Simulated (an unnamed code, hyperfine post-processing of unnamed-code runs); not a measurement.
# A contact shift by hand: 23Na in Na2MgFeF7

A spin-polarised calculation (DFT, PBEsol+U, plane-wave PAW, default files (PAW set soft_2), collinear spin, scalar-relativistic; the unnamed code) with all Fe moments parallel (S = 2.5 each) puts a spin density ρ↑ − ρ↓ of 0.02557 e/Å³, counted along the moments, at one Na nucleus (4 Fe through links of 101° (4) and 112° (4)). Take g = 2, spin-only moments and Θ = 0 K (a pure Curie law); γ/2π of 23Na is 11.2688 MHz/T.

**Task.** Find the contact field, the hyperfine constant and the contact shift at 330 K and 250 K, supposing that the crystal is a paramagnet with these local moments at both.

1. A spin density ρ_s carries a moment density μB ρ_s, and the contact field is B_c = (2μ₀/3) μB ρ_s. For 1 e/Å³ that is 7.769 T, so B_c = 0.1987 T.

2. With H = A S·I summed over the ions, A = γB_c/(2πS) = 11.2688 × 0.1987 / 2.5 = 0.896 MHz.

3. In a field B0 the paramagnet reaches only a fraction of saturation, M/M_sat = g μB (S + 1) B0 / [3 k_B (T − Θ)]. At 330 K this is 4.7495e-03 per tesla, or 3.35 % at 7.05 T.

4. The shift is that fraction of B_c over B0, so B0 drops out: δ = 0.1987 × 4.7495e-03 × 10⁶ = 944 ppm at 330 K.

5. At 250 K it scales by (330 − Θ)/(250 − Θ) = 1.320, to 1250 ppm.

6. The sign says that the spin at the nucleus is parallel to the Fe moments, as where half-filled orbitals delocalise onto the site. Over this level and the 2 others of the session's ladder with the same moment and an open gap (any hybrids aside), the field runs from 0.151 to 0.264 T. Orbital and pseudocontact parts are not included.

The run (unnamed code, SCF and fields at the nuclei, PBEsol+U, spin-polarised, Na2MgFeF7, 22 atoms, k-mesh 5×5×5, cutoff 420 eV) took 76 s on 4 threads of Arm Neoverse V1, shared host.

[Hosts, paths, dates, database ids (printed as entryN), source tags and the programs' standing remarks are cut or masked in the printed files.]
